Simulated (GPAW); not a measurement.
## MgO (P6_3mc): G0W0 on several meshes in GPAW

How does the mesh move the gap of MgO (P6_3mc)?

Program: GPAW 26.7.0. Level of theory: LDA and many-body steps on it, plane waves. Results are calculated unless marked as measured.

This is a report of a sequence of runs, with most program output left out.

### 1. Set-up

It takes space group P6_3mc (No. 186, hexagonal). Conventional cell: a = 3.308 Å, b = 3.308 Å, c = 4.983 Å, α = 90.00°, β = 90.00°, γ = 120.00°. Nearest to Mg lie 4 O at 1.97 to 1.99 Å. O has 4 Mg at 1.97 to 1.99 Å nearest. Farther neighbours and most contacts between anions are not listed.

As a file:

```cif
data_structure
_symmetry_space_group_name_H-M 'P6_3mc'
_symmetry_Int_Tables_number 186
_cell_length_a 3.3078
_cell_length_b 3.3078
_cell_length_c 4.9829
_cell_angle_alpha 90.000
_cell_angle_beta 90.000
_cell_angle_gamma 120.000
_cell_volume 47.22
loop_
_atom_site_label
_atom_site_type_symbol
_atom_site_symmetry_multiplicity
_atom_site_Wyckoff_symbol
_atom_site_fract_x
_atom_site_fract_y
_atom_site_fract_z
_atom_site_occupancy
Mg1 Mg 2 b 0.33333 0.66667 0.00216 1
O1 O 2 b 0.33333 0.66667 0.40244 1
```

The cell and positions are those that the Materials Project relaxed with its own functionals (PBE, PBE+U or r2SCAN), kept fixed. This is not the form that MgO usually takes at ambient conditions.

### 2. Empty states on the mesh, 3×3×4 mesh, 168 bands

This step: GPAW 26.7.0; DFT, LDA, plane waves, PAW.

The sums over transitions need many empty states on a uniform mesh; this step solves for them.

The input, run.py:

```python
import json
import numpy as np
from gpaw.mpi import world
from gpaw import GPAW

calc = GPAW('gs.gpw').fixed_density(kpts={'size': (3, 3, 4), 'gamma': True},
    parallel={'domain': 1, 'band': 1},
    txt='nscf.txt')
calc.diagonalize_full_hamiltonian(nbands=168)
calc.write('full.gpw', mode='all')
res = {}
kpts = calc.get_ibz_k_points()
res['kpts'] = kpts
res['eigenvalues'] = [calc.get_eigenvalues(kpt=k) for k in range(len(kpts))]
res['n_electrons'] = calc.get_number_of_electrons()

if world.rank == 0:
    with open('result.json', 'w') as f:
        json.dump(res, f, default=lambda x: x.tolist())
```

On the command line:

```bash
mpirun -n 4 gpaw python run.py
```

Elapsed: 17 s, on 4 MPI ranks of Arm Neoverse V1, shared host; peak memory 1.5 GiB.

This step gave:

```yaml
gap: 3.366 eV
k_of_the_valence_top: 0, 0, 0
k_of_the_conduction_bottom: 0, 0, 0
least_direct_gap: 3.366 eV
k_points_computed: 10
lowest_point_of_the_top_converged_band_above_the_valence_top: 118.0860 eV
```

On this mesh the gap is 3.366 eV.

### 3. 3×3×4

G0W0 replaces the xc potential by the self-energy, built once from these orbitals. Only a window of levels is corrected, while the sums run over the empty bands that the input names.

This step: G0W0 on LDA, plane waves, PAW.

The input, run.py:

```python
import json
import numpy as np
from gpaw.mpi import world
from gpaw.response.g0w0 import G0W0

gw = G0W0('full.gpw',
    filename='gw',
    kpts=[0],
    bands=(14, 18),
    ecut=78,
    nbands=73,
    integrate_gamma='WS',
    ppa=True)
gw.calculate()
res = {mode: {k: v for k, v in r.items() if k != 'sigma_eskwn'}
       for mode, r in gw.all_results.items()}

if world.rank == 0:
    with open('result.json', 'w') as f:
        json.dump(res, f, default=lambda x: x.tolist())
```

On the command line:

```bash
mpirun -n 4 gpaw python run.py
```

Run time: 14 s. Hardware: 4 MPI ranks; peak memory 1.3 GiB.

Numbers from this step:

- G0W0 gap on the points computed: 5.336 eV
- least direct G0W0 gap on the computed points: 5.336 eV
- Z at the valence top: 0.7919
- Z at the conduction bottom: 0.8520
- starting gap on the mesh: 3.366 eV
- k of the valence top: 0, 0, 0
- k of the conduction bottom: 0, 0, 0

The gap on the mesh goes from 3.37 eV to 5.34 eV, a correction of +1.97 eV.

### 4. Empty states on the mesh, 3×3×2 mesh, 83 bands

This step: DFT, LDA, plane waves, PAW.

The input, run.py:

```python
import json
import numpy as np
from gpaw.mpi import world
from gpaw import GPAW

calc = GPAW('gs.gpw').fixed_density(kpts={'size': (3, 3, 2), 'gamma': True},
    nbands=96,
    convergence={'bands': 83},
    txt='nscf.txt')
calc.write('full.gpw', mode='all')
res = {}
kpts = calc.get_ibz_k_points()
res['kpts'] = kpts
res['eigenvalues'] = [calc.get_eigenvalues(kpt=k) for k in range(len(kpts))]
res['n_electrons'] = calc.get_number_of_electrons()

if world.rank == 0:
    with open('result.json', 'w') as f:
        json.dump(res, f, default=lambda x: x.tolist())
```

On the command line:

```bash
mpirun -n 4 gpaw python run.py
```

It took 8.1 s on 4 MPI ranks; peak memory 0.76 GiB; 32 s of CPU time.

Numbers from this step:

| Property | Result |
| --- | --- |
| gap | 3.366 eV |
| k of the valence top | 0, 0, 0 |
| k of the conduction bottom | 0, 0, 0 |
| least direct gap | 3.366 eV |
| k points computed | 6 |
| lowest point of the top converged band, above the valence top | 66.9341 eV |

On this mesh the gap is 3.366 eV.

### 5. 3×3×2

This step: G0W0 on LDA, plane waves, PAW.

The input, run.py:

```python
import json
import numpy as np
from gpaw.mpi import world
from gpaw.response.g0w0 import G0W0

gw = G0W0('full.gpw',
    filename='gw',
    kpts=[0],
    bands=(14, 18),
    ecut=78,
    nbands=73,
    integrate_gamma='WS',
    ppa=True)
gw.calculate()
res = {mode: {k: v for k, v in r.items() if k != 'sigma_eskwn'}
       for mode, r in gw.all_results.items()}

if world.rank == 0:
    with open('result.json', 'w') as f:
        json.dump(res, f, default=lambda x: x.tolist())
```

On the command line:

```bash
mpirun -n 4 gpaw python run.py
```

The job ended after 6.8 s (4 MPI ranks; peak memory 1 GiB).

Numbers from this step:

```yaml
g0w0_gap_on_the_points_computed: 5.346 eV
least_direct_g0w0_gap_on_the_computed_points: 5.346 eV
z_at_the_valence_top: 0.7905
z_at_the_conduction_bottom: 0.8500
starting_gap_on_the_mesh: 3.366 eV
k_of_the_valence_top: 0, 0, 0
k_of_the_conduction_bottom: 0, 0, 0
```

Against G0W0 in GPAW (3×3×4 mesh, 73 bands, screening to 78 eV, Godby-Needs plasmon pole), the gap moves by +0.010 eV.

### 6. The runs together

Times are wall times on 4 MPI ranks of Arm Neoverse V1, shared host, good to a factor of about two.

| run | mesh | bands | screening cutoff (eV) | DFT gap (eV) | gap on the mesh (eV) | direct (eV) | time |
| --- | --- | --- | --- | --- | --- | --- | --- |
| 3×3×4 | 3×3×4 | 73 | 78 | 3.366 | 5.336 | 5.336 | 14 s |
| 3×3×2 | 3×3×2 | 73 | 78 | 3.366 | 5.346 | 5.346 | 6.8 s |

### 7. What came out

```yaml
3x3x4: 5.336 eV
3x3x2: 5.346 eV
known_limits: not at the basis limit; coarse k mesh
```

In words: 3×3×2: +0.010 eV against 3×3×4. Bands and cutoff are finite, so the gap is not at the basis limit. The miss can reach some tenths of an eV and take either sign; the mesh is an error of its own. These stock PAW sets were not made for GW. In the G0W0 runs levels were corrected at 1 k point alone, so a gap called «on the mesh» is the least over those, and an edge elsewhere would be missed. The 3×3×4 mesh is coarse for this cell, which bears on the long-range parts of exchange and screening.

[Paths, hosts, dates, memory and timing lines, banners, echoed tables and standing remarks are left out of the program output.]

[Logs are printed without paths, hosts, clocks, repeated set-up lines and the standing remarks that a program may print on its own settings, such as how far it seeks lower states.]

[Runs of the session that timed out or met a known fault of the program may be left out.]

[Hosts, paths, dates, database ids (printed as entryN), source tags and the programs' standing remarks are cut or masked in the printed files.]
